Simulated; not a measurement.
# Lattice dynamics of TiRh (Pm-3m)

How does TiRh (Pm-3m) vibrate, and is this structure a minimum?

Calculated with an electronic-structure code; DFT PBEsol, scalar-relativistic, plane waves, PAW; PAW set soft_1.

### Step 1. Set-up

It takes space group Pm-3m (No. 221, cubic). Conventional cell: a = 3.115 Å, b = 3.115 Å, c = 3.115 Å, α = 90.00°, β = 90.00°, γ = 90.00°. Nearest to Ti lie 8 Rh at 2.70 Å. Nearest to Rh lie 8 Ti at 2.70 Å. Farther neighbours are not listed.

As a file:

```cif
data_structure
_symmetry_space_group_name_H-M 'P 1'
_symmetry_Int_Tables_number 1
_cell_length_a 3.1152
_cell_length_b 3.1152
_cell_length_c 3.1152
_cell_angle_alpha 90.000
_cell_angle_beta 90.000
_cell_angle_gamma 90.000
_cell_volume 30.23
loop_
_atom_site_label
_atom_site_type_symbol
_atom_site_fract_x
_atom_site_fract_y
_atom_site_fract_z
_atom_site_occupancy
Ti1 Ti 0.50000 0.50000 0.50000 1
Rh2 Rh 0.00000 0.00000 0.00000 1
```

### Step 2. Bringing the structure to rest

Harmonic phonons are second derivatives at a point where the forces vanish, and they are wanted at zero stress, so atoms and cell are relaxed first.

input.yaml reads:

```yaml
crystal:
  lattice:
    - [3.115202, 0.0, 0.0]
    - [0.0, 3.115202, 0.0]
    - [0.0, 0.0, 3.115202]
  atoms:
    - { symbol: Ti, position: [0.5, 0.5, 0.5] }
    - { symbol: Rh, position: [0.0, 0.0, 0.0] }
kpoints:
  mp_grid: { grid: [14, 14, 14] }
hamiltonian:
  xc: pbesol
  pseudopotentials: { kind: paw, paw: { folder: soft_1 }, xc_functional: pbe }
scf:
  occupations: { method: gaussian, width: 0.1 }
output:
  forces: true
  stress: true
  eigenvalues: true
  write_density: true
  write_potential: true
  elf: true
  volumetric_format: npy
relax:
  adjacent_minimum: "off"
  f_tol: 0.005
  max_steps: 80
  cell: { stress_tol: 0.05 }
```

Run with:

```bash
$ dft run input.yaml --threads 4 --pin off --max-ram 10240MiB --backend cpu --events-out ev --progress --plain --runs-dir out
```

Numbers of over 12 decimals in the logs are rounded to 6 here.

The log of the run:

```text
Engine: dft, x86_64-unknown-linux-gnu
Pseudopotentials: kind: paw
Pseudopotential: Ti, paw, valence charge 12, recommended cutoff 420 eV (normal), soft_1/Ti.paw
Pseudopotential: Rh, paw, valence charge 17, recommended cutoff 420 eV (normal), soft_1/Rh.paw
Functional definition: PBEsol
  exchange = pbesol_x
  correlation = pbesol_c
Crystal: 2 atoms, lattice volume = 30.231 Å³
Basis set: ecut = 420 eV, 619 PW (Γ), exchange–correlation on 48×48×48 points (8 copies of the dense FFT grid, shifted against one another)
Bands: 19, of which v1, the nominal top of the filled ones, is band 15 counted from 1 (14 counted from 0)
Symmetry: 48 space group operations
Space group: Pm-3m (ITA 221), of the structure as read, at distance tolerance 3.1e-5 Å
k-points: 120 of 2744
Non-local potential: Ti, projectors of the file, l = 0: 3, l = 1: 2, l = 2: 3, l = 3: 1
Non-local potential: Rh, projectors of the file, l = 0: 3, l = 1: 2, l = 2: 2, l = 3: 1
PAW form: soft (Blöchl's): semilocal exchange-correlation on the pseudo side does not see the compensation charge
PAW frozen core: Ti, regenerated for the run's functional, and the local potential with it (the file was generated under x = pbe(κ = 0.804, μ = 0.219515), c = pbe(β = 0.066725))
PAW frozen core: Rh, regenerated for the run's functional, and the local potential with it (the file was generated under x = pbe(κ = 0.804, μ = 0.219515), c = pbe(β = 0.066725))
PAW one-centre angular grid: Ti, 590 points (default); XC on 64 Gauss nodes
PAW one-centre angular grid: Rh, 590 points (default); XC on 64 Gauss nodes
Initial density: superposition of atomic densities (chi_scale 0.1, normalization cell, long waves kept (reshape's long-wave potential 0.00 eV rms))
Initial wavefunctions: pseudopotential atomic-orbital guess
Functional: x = pbesol(κ = 0.804, μ = 0.123457), c = pbesol(β = 0.046)
SCF iter   1: F=—  HF=-8819.719140 eV  |F-HF|=—  |Δ(HF+E_count)|=         —  Δρ=3.70e-1  dr2=6.86e1  ethr=3.10e-3  ⟨swp⟩=4.5  Hψ=8614  notcnv=0
preconditioner: auto → none  [metal: Δε(μ)=0.016 eV  Ē_g=4.182 eV  σ=0.100 eV  W_gap=0.09  n_scr=6 (ndim 8)  ℏωp=24.4 eV  f_vac=0.000  D(μ)=2.86/eV (n_scr^D=32)  sad-step TF]
SCF iter   2: F=—  HF=-8816.850853 eV  |F-HF|=—  |Δ(HF+E_count)|=    2.87e0  Δρ=2.82e-1  dr2=4.09e1  ethr=3.10e-3  ⟨swp⟩=2.0  Hψ=5231  notcnv=0  defer=48
SCF iter   3: F=—  HF=-8814.263556 eV  |F-HF|=—  |Δ(HF+E_count)|=    2.59e0  Δρ=5.33e-2  dr2=1.04e0  ethr=3.10e-3  ⟨swp⟩=3.0  Hψ=4729  notcnv=0  defer=45
SCF iter   4: F=—  HF=-8814.123039 eV  |F-HF|=—  |Δ(HF+E_count)|=   1.41e-1  Δρ=1.64e-2  dr2=4.07e-2  ethr=3.10e-3  ⟨swp⟩=2.6  Hψ=4469  notcnv=0  defer=11
SCF iter   5: F=—  HF=-8814.118963 eV  |F-HF|=—  |Δ(HF+E_count)|=   4.08e-3  Δρ=9.38e-3  dr2=2.76e-2  ethr=1.40e-4  ⟨swp⟩=2.0  Hψ=4405  notcnv=0  defer=11
SCF iter   6: F=—  HF=-8814.115647 eV  |F-HF|=—  |Δ(HF+E_count)|=   3.32e-3  Δρ=1.95e-3  dr2=1.65e-3  ethr=9.51e-5  ⟨swp⟩=1.1  Hψ=2305  notcnv=0  defer=11
SCF iter   7: F=—  HF=-8814.115516 eV  |F-HF|=—  |Δ(HF+E_count)|=   1.31e-4  Δρ=3.44e-4  dr2=5.53e-5  ethr=5.70e-6  ⟨swp⟩=1.3  Hψ=2337  notcnv=0  defer=11
SCF iter   8: F=—  HF=-8814.115528 eV  |F-HF|=—  |Δ(HF+E_count)|=   1.12e-5  Δρ=5.25e-5  dr2=4.23e-7  ethr=1.91e-7  ⟨swp⟩=1.7  Hψ=2468  notcnv=0  defer=11
SCF iter   9: F=-8814.115528 eV  HF=-8814.115528 eV  |F-HF|=3.07e-9  |Δ(HF+E_count)|=   8.05e-8  Δρ=4.65e-6  dr2=4.42e-9  ethr=3.45e-10  ⟨swp⟩=8.3  Hψ=13533  notcnv=0
SCF 1 converged in 9 iterations: F = -8814.115528 eV  dr2 = 4.42e-9
  greatest PAW one-centre occupation: 0.999 electrons in one spin orbital (limit 2), on the Rh atom at site 1 (counted from 0), in its partial waves of l = 0
relax step   1: F+E_penalty+E_count = -8814.11552750 eV  Δ(F+E_penalty+E_count) = +0.000e0 eV  max|allowed force component| = 3.944e-30 eV/Å  Δτ_max = 0.0000 Å  P = -8.116 GPa  Ω = 30.231 Å³  (9 SCF iters, dr2 threshold 1.00e-7 eV, accepted)
Crystal: 2 atoms, lattice volume = 27.824 Å³
Basis set: ecut = 420 eV, 515 PW (Γ), exchange–correlation on 48×48×48 points (8 copies of the dense FFT grid, shifted against one another)
Initial density: handed on by an earlier stage of this run
Initial wavefunctions: those handed on with the density
iter 1 solved again at ethr=1.54e-3 eV; its pass at ethr=3.10e-3 eV (dr2=4.47e-1 eV) is discarded
SCF iter   1: F=—  HF=-8814.161810 eV  |F-HF|=—  |Δ(HF+E_count)|=         —  Δρ=3.11e-2  dr2=4.46e-1  ethr=1.54e-3  ⟨swp⟩=1.0  Hψ=11698  notcnv=0
preconditioner: auto → none  [metal: Δε(μ)=0.002 eV  Ē_g=4.905 eV  σ=0.100 eV  W_gap=0.01  n_scr=6 (ndim 8)  ℏωp=25.4 eV  f_vac=0.000  D(μ)=3.09/eV (n_scr^D=32)]
SCF iter   2: F=—  HF=-8814.127677 eV  |F-HF|=—  |Δ(HF+E_count)|=   3.41e-2  Δρ=1.28e-2  dr2=7.66e-2  ethr=1.54e-3  ⟨swp⟩=1.6  Hψ=2381  notcnv=0
SCF iter   3: F=—  HF=-8814.120161 eV  |F-HF|=—  |Δ(HF+E_count)|=   7.52e-3  Δρ=3.87e-3  dr2=6.82e-3  ethr=2.64e-4  ⟨swp⟩=2.0  Hψ=2856  notcnv=0
SCF iter   4: F=—  HF=-8814.119443 eV  |F-HF|=—  |Δ(HF+E_count)|=   7.18e-4  Δρ=6.27e-4  dr2=6.47e-5  ethr=2.35e-5  ⟨swp⟩=1.3  Hψ=2453  notcnv=0
SCF iter   5: F=—  HF=-8814.119442 eV  |F-HF|=—  |Δ(HF+E_count)|=   6.90e-7  Δρ=1.07e-4  dr2=5.49e-6  ethr=2.23e-7  ⟨swp⟩=2.0  Hψ=2833  notcnv=0
SCF iter   6: F=-8814.119441 eV  HF=-8814.119441 eV  |F-HF|=1.37e-7  |Δ(HF+E_count)|=   5.01e-7  Δρ=1.88e-5  dr2=1.53e-7  ethr=6.90e-10  ⟨swp⟩=6.0  Hψ=12659  notcnv=0
SCF 2 converged in 6 iterations: F = -8814.119441 eV  dr2 = 1.53e-7
relax step   2: F+E_penalty+E_count = -8814.11944120 eV  Δ(F+E_penalty+E_count) = -3.914e-3 eV  max|allowed force component| = 1.315e-29 eV/Å  Δτ_max = 0.0000 Å  P = +8.988 GPa  Ω = 27.824 Å³  energy of the carried Pulay correction = +9.336e-4 eV  (6 SCF iters, dr2 threshold 2.00e-7 eV, accepted)
Crystal: 2 atoms, lattice volume = 29.039 Å³
Basis set: ecut = 420 eV, 587 PW (Γ), exchange–correlation on 48×48×48 points (8 copies of the dense FFT grid, shifted against one another)
iter 1 solved again at ethr=4.25e-4 eV; its pass at ethr=3.10e-3 eV (dr2=1.23e-1 eV) is discarded
SCF iter   1: F=—  HF=-8814.161889 eV  |F-HF|=—  |Δ(HF+E_count)|=         —  Δρ=1.60e-2  dr2=1.25e-1  ethr=4.25e-4  ⟨swp⟩=1.0  Hψ=11711  notcnv=0
preconditioner: auto → none  [metal: Δε(μ)=0.006 eV  Ē_g=4.869 eV  σ=0.100 eV  W_gap=0.04  n_scr=6 (ndim 8)  ℏωp=24.8 eV  f_vac=0.000  D(μ)=2.62/eV (n_scr^D=26)]
SCF iter   2: F=—  HF=-8814.151349 eV  |F-HF|=—  |Δ(HF+E_count)|=   1.05e-2  Δρ=5.98e-3  dr2=1.75e-2  ethr=4.25e-4  ⟨swp⟩=1.0  Hψ=2283  notcnv=0
SCF iter   3: F=—  HF=-8814.149532 eV  |F-HF|=—  |Δ(HF+E_count)|=   1.82e-3  Δρ=1.57e-3  dr2=1.18e-3  ethr=6.03e-5  ⟨swp⟩=1.5  Hψ=2383  notcnv=0
SCF iter   4: F=—  HF=-8814.149418 eV  |F-HF|=—  |Δ(HF+E_count)|=   1.15e-4  Δρ=2.81e-4  dr2=7.48e-6  ethr=4.06e-6  ⟨swp⟩=1.3  Hψ=2362  notcnv=0
SCF iter   5: F=—  HF=-8814.149427 eV  |F-HF|=—  |Δ(HF+E_count)|=   9.14e-6  Δρ=3.31e-5  dr2=4.93e-7  ethr=2.58e-8  ⟨swp⟩=2.2  Hψ=2827  notcnv=0
SCF iter   6: F=-8814.149427 eV  HF=-8814.149427 eV  |F-HF|=1.15e-9  |Δ(HF+E_count)|=   4.04e-8  Δρ=2.47e-6  dr2=1.43e-9  ethr=6.90e-10  ⟨swp⟩=7.5  Hψ=12853  notcnv=0
SCF 3 converged in 6 iterations: F = -8814.149427 eV  dr2 = 1.43e-9
relax step   3: F+E_penalty+E_count = -8814.14942675 eV  Δ(F+E_penalty+E_count) = -2.999e-2 eV  max|allowed force component| = 3.155e-30 eV/Å  Δτ_max = 0.0000 Å  P = -0.596 GPa  Ω = 29.039 Å³  energy of the carried Pulay correction = +4.528e-4 eV  (6 SCF iters, dr2 threshold 2.00e-7 eV, accepted)
[...]
relax step   4: F+E_penalty+E_count = -8814.14961574 eV  Δ(F+E_penalty+E_count) = -1.890e-4 eV  max|allowed force component| = 1.512e-30 eV/Å  Δτ_max = 0.0000 Å  P = -0.007 GPa  Ω = 28.956 Å³  energy of the carried Pulay correction = +4.850e-4 eV  (6 SCF iters, dr2 threshold 2.00e-7 eV, accepted)
Initial wavefunctions: pseudopotential atomic-orbital guess (no wavefunctions were taken with the density)
iter 1 solved again at ethr=3.05e-9 eV; its pass at ethr=3.10e-3 eV (dr2=8.85e-7 eV) is discarded
SCF iter   1: F=—  HF=-8814.149053 eV  |F-HF|=—  |Δ(HF+E_count)|=         —  Δρ=8.08e-5  dr2=3.13e-7  ethr=3.05e-9  ⟨swp⟩=3.4  Hψ=16156  notcnv=0
preconditioner: auto → none  [metal: Δε(μ)=0.003 eV  Ē_g=4.805 eV  σ=0.100 eV  W_gap=0.02  n_scr=6 (ndim 8)  ℏωp=24.9 eV  f_vac=0.000  D(μ)=2.83/eV (n_scr^D=32)]
SCF iter   2: F=—  HF=-8814.149064 eV  |F-HF|=—  |Δ(HF+E_count)|=   1.11e-5  Δρ=3.78e-5  dr2=6.65e-8  ethr=1.08e-9  ⟨swp⟩=2.0  Hψ=4023  notcnv=0
SCF iter   3: F=—  HF=-8814.149064 eV  |F-HF|=—  |Δ(HF+E_count)|=   7.59e-8  Δρ=8.80e-6  dr2=7.14e-9  ethr=2.29e-10  ⟨swp⟩=2.1  Hψ=2995  notcnv=0
SCF iter   4: F=—  HF=-8814.149064 eV  |F-HF|=—  |Δ(HF+E_count)|=   3.45e-9  Δρ=1.32e-6  dr2=1.35e-10  ethr=2.46e-11  ⟨swp⟩=2.0  Hψ=3911  notcnv=0
iter 5 did not close the SCF: its close was put off for the readings that it lacked (scf_convergence_deferred on its scf_iter line)
SCF iter   5: F=-8814.149064 eV  HF=-8814.149064 eV  |F-HF|=3.64e-12  |Δ(HF+E_count)|=  1.31e-10  Δρ=1.14e-7  dr2=3.27e-12  ethr=1.00e-12  ⟨swp⟩=1.0  Hψ=2280  notcnv=0
SCF iter   6: F=-8814.149064 eV  HF=-8814.149064 eV  |F-HF|=1.82e-12  |Δ(HF+E_count)|=  3.64e-12  Δρ=1.31e-8  dr2=1.01e-14  ethr=1.00e-12  ⟨swp⟩=3.0  Hψ=8498  notcnv=0
SCF 5 converged in 6 iterations: F = -8814.149064 eV  dr2 = 1.01e-14
relax step   5: F+E_penalty+E_count = -8814.14906393 eV  Δ(F+E_penalty+E_count) = +5.518e-4 eV  max|allowed force component| = 4.207e-30 eV/Å  Δτ_max = 0.0000 Å  P = +0.009 GPa  Ω = 28.956 Å³  stress off target by 9.18e-3 GPa  SCF on the basis re-selected at this cell (its energy is not comparable with the rows above)  (6 SCF iters)
basis re-selected at this cell: Δ(F+E_penalty+E_count) = +5.518e-4 eV, ΔP = +0.016 GPa vs the last step (what re-selecting the basis moved, of the pressure what is left beyond the Pulay correction that the steps carried, after the strain that the cell walked since its last selection, with what the two solves' SCF thresholds leave and, on support functions, any second-order correction that the steps lacked; it is no m [...]
SCF converged after 6 iterations
Free energy (F): -8814.149064 eV
Harris-Foulkes:  -8814.149064 eV  (|F-HF|=1.82e-12)
Internal energy: -8814.134913 eV  (E = F + TS)
E sigma→0 (E₀):  -8814.141988 eV
Entropy (-TS):   -0.014151 eV (-7.076 meV/atom)
Fermi energy:    19.159447 eV
--- Per-component energies (eV) ---
  E_band       = -243.714035
  E_kinetic    = 820.531995
  E_local      = -2385.837772  (includes V_loc(G=0)·N_el)
  E_nonlocal   = 361.804044
  E_hartree    = 911.672647
  E_xc         = -317.343939
  E_vxc        = -399.594756  (∫ρ·V_xc dr)
  E_paw        = -4557.733634  (= ΣΔE_a)
  E_vpaw       = -463.962768  (= ΣTr[D̂ρ^β])
  E_aug_tail   = -0.000075  (compensation charges beyond the density's cutoff)
  E_ewald      = -3647.643765
  E_core_change = 0.415585  (= ΣΔE_core)
  E_smearing   = -0.014151  (= −TS)
  E_closure    = -0.000000  (closes the sum)
  Σ components = -8814.149064   (vs F -8814.149064, Δ=0.00e0)
--- Forces (eV/Å), atoms counted from 1 ---
  atom   1  Ti     0.00000000     0.00000000     0.00000000
  atom   2  Rh     0.00000000     0.00000000    -0.00000000
  max |Σ_I F_I| component: 8.41e-30 eV/Å
--- Stress (GPa, compression-positive) ---
        0.009177      -0.000000       0.000000
       -0.000000       0.009177      -0.000000
        0.000000      -0.000000       0.009177
  P = ⅓ Tr σ = 0.0092 GPa (0.092 kbar)
--- Band table (eV; the first three rows and the last of 120) ---
  k-point 0: bands = [... 11 lower, 16.6677, 16.6677, 16.6677, 19.9381, 19.9381, 21.7158, 21.7158, 21.7158]
  k-point 1: bands = [... 11 lower, 16.6503, 16.6503, 16.6957, 19.8550, 19.9684, 21.5465, 21.5465, 21.6709]
  k-point 2: bands = [... 11 lower, 16.6028, 16.6028, 16.7767, 19.6167, 20.0502, 21.1266, 21.1266, 21.5429]
  k-point 119: bands = [... 11 lower, 17.2073, 17.2073, 17.2073, 18.3327, 18.3327, 21.6621, 21.6621, 27.5338]
--- Relaxed structure (4 steps of the walk, 4 accepted, 1 SCFs on fresh bases) ---
  F+E_penalty+E_count = -8814.14906393 eV   max|allowed force component| = 4.207e-30 eV/Å   (the final SCF, on the basis selected at the relaxed cell)
  cell:  # Å, volume = 28.9560 Å³
    - [3.070763, 0, 0]
    - [0, 3.070763, 0.0]
    - [0, 0.0, 3.070763]
  atoms:
    - { symbol: Ti, position: [0.5, 0.5, 0.5] }
    - { symbol: Rh, position: [0, 0, 0] }
```

Wall time 3.7 s (4 threads of Intel Xeon 6975P-C (Granite Rapids), shared host); peak memory 0.47 GiB; 12 s of CPU time.

Relaxation path:

| step | energy less that of the first step (eV) | largest force component (eV/Å) | pressure (GPa) | volume (Å³) |
| --- | --- | --- | --- | --- |
| 1 | 0.0000 | 0.0000 | -8.12 | 30.23 |
| 2 | -0.0039 | 0.0000 | 8.99 | 27.82 |
| 3 | -0.0339 | 0.0000 | -0.60 | 29.04 |
| 4 | -0.0341 | 0.0000 | -0.01 | 28.96 |
| 5* | -0.0335 | 0.0000 | 0.01 | 28.96 |

Relaxation steps marked * repeat the geometry before them on a plane-wave basis chosen anew for their cell, so energy and pressure can jump there.

The run keeps the 48 symmetry operations that it works with, so distortions that break them were not tested.

| conventional cell, symmetrised | before | after | change |
| --- | --- | --- | --- |
| a (Å) | 3.115 | 3.071 | -1.4 % |
| b (Å) | 3.115 | 3.071 | -1.4 % |
| c (Å) | 3.115 | 3.071 | -1.4 % |
| volume (Å³/atom) | 15.12 | 14.48 | -4.2 % |

Final coordinates:

```xyz
2
Lattice="3.0708 0.0000 0.0000 0.0000 3.0708 0.0000 0.0000 0.0000 3.0708" Properties=species:S:1:pos:R:3 pbc="T T T"
Ti    1.5354    1.5354    1.5354
Rh    0.0000    0.0000    0.0000
```

This step gave:

| Property | Result |
| --- | --- |
| pressure | 0.009177 GPa |
| volume per atom | 14.48 Å³ |
| gap on the k-mesh | 0 eV |

Valence density in the ac plane at fractional y = 0.500, with atoms of Ti within 0.2 Å of it. It is the smooth field of the valence electrons, not physical close to the nuclei.

Ten even steps from '0' (0 e/Å³) to '9' (12 e/Å³):
```
0000000000000000
0000000000000000
0000000000000000
0000000000000000
0000001222100000
0000013565310000
0000025898520000
0000026999620000
0000025898520000
0000013565310000
0000001222100000
0000000000000000
0000000000000000
0000000000000000
0000000000000000
0000000000000000
```
Columns run along a (3.1 Å), rows up along c (3.1 Å). Atoms in or near the plane, at fractional coordinates: Ti at (0.50, 0.50).

ELF in the ac plane at fractional y = 0.500, with atoms of Ti within 0.2 Å of it. It is the smooth field of the valence electrons, not physical close to the nuclei.

Ten even steps from '_' (0.09) to '@' (0.74):
```
----======--::......::--======--
======----..__________..----====
====--::..______________..::--==
====--..____::==++==::____..--==
==--..____==##@@@@@@##==____..--
--::____::##@@@@@@@@@@##::____::
::..____==@@@@@@%%@@@@@@==____..
::..____++@@@@%%**%%@@@@++____..
::..____==@@@@@@%%@@@@@@==____..
--::____::##@@@@@@@@@@##::____::
==--..____==##@@@@@@##==____..--
====--..____::==++==::____..--==
====--::..______________..::--==
======----..__________..----====
----======--::......::--======--
----========--::::::--========--
```
Columns run along a (3.1 Å), rows up along c (3.1 Å). Atoms in or near the plane, at fractional coordinates: Ti at (0.50, 0.50).

Electrostatic potential energy in the ac plane at fractional y = 0.500, with atoms of Ti within 0.2 Å of it. With pseudopotentials it is smooth inside the atoms' cores, unlike the true potential.

Ten even steps from '0' (-24 eV) to '9' (21 eV):
```
9999999999999999
9999999888999999
9999987666789999
9999864333468999
9998632101236899
9997420000024799
9986310000013689
9986300000003689
9986310000013689
9997420000024799
9998632101236899
9999864333468999
9999987666789999
9999999888999999
9999999999999999
9999999999999999
```
Columns run along a (3.1 Å; values clipped at the 3rd and 97th percentile), rows up along c (3.1 Å). Atoms in or near the plane, at fractional coordinates: Ti at (0.50, 0.50).

In this step the volume went from 15.12 to 14.48 Å³/atom.

### Step 3. Tight relaxation

Phonons need a cell at rest on their own settings, so the relaxation is repeated with tight tolerances on forces and stress, using the mesh and the filling of the phonon run that follows.

input.yaml reads:

```yaml
crystal:
  lattice:
    - [3.070763122, 0.0, 0.0]
    - [0.0, 3.070763122, 0.0]
    - [0.0, 0.0, 3.070763122]
  atoms:
    - { symbol: Ti, position: [0.5, 0.5, 0.5] }
    - { symbol: Rh, position: [0.0, 0.0, 0.0] }
kpoints:
  mp_grid: { grid: [16, 16, 16] }
hamiltonian:
  xc: pbesol
  pseudopotentials: { kind: paw, paw: { folder: soft_1 }, xc_functional: pbe }
scf:
  occupations: { method: methfessel_paxton, width: 0.2 }
output:
  forces: true
  stress: true
  eigenvalues: true
relax:
  adjacent_minimum: "off"
  f_tol: 0.001
  max_steps: 60
  cell: { stress_tol: 0.01 }
```

The log of the run:

```text
[...]
Crystal: 2 atoms, lattice volume = 28.956 Å³
Basis set: ecut = 420 eV, 587 PW (Γ), exchange–correlation on 48×48×48 points (8 copies of the dense FFT grid, shifted against one another)
Bands: 19, of which v1, the nominal top of the filled ones, is band 15 counted from 1 (14 counted from 0)
Symmetry: 48 space group operations
[...]
k-points: 165 of 4096
[...]
k-point 164: bands = [... 11 lower, 17.2064, 17.2064, 17.2064, 18.3334, 18.3334, 21.6589, 21.6589, 27.5365]
--- Relaxed structure (3 steps of the walk, 3 accepted, 1 SCFs on fresh bases) ---
[...]
cell:  # Å, volume = 28.9535 Å³
    - [3.070675, 0, 0]
    - [0, 3.070675, 0.0]
    - [0, 0.0, 3.070675]
  atoms:
    - { symbol: Ti, position: [0.5, 0.5, 0.5] }
    - { symbol: Rh, position: [0, 0, 0] }
[key lines of the parts left out:]
SCF converged after 4 iterations
Free energy (F): -8814.141668 eV
Fermi energy:    19.154410 eV
P = ⅓ Tr σ = 0.0001 GPa (0.001 kbar)
```

Elapsed: 3.5 s, on 4 threads; peak memory 0.47 GiB.

Little changed from the start: no atom moved by 0.005 Å and no cell edge by 0.1 %.

Numbers from this step:

```
pressure : 5.53e-5 GPa
```

The forces vanish by symmetry and the pressure is 0.000 GPa, within the tolerances set. The cell now holds 14.48 Å³/atom.

(Continued in part 2 of 2.)

[Logs are printed without paths, hosts, clocks, repeated set-up lines and the standing remarks that a program may print on its own settings, such as how far it seeks lower states.]

[Hosts, paths, dates, database ids (printed as entryN), source tags and the programs' standing remarks are cut or masked in the printed files.]
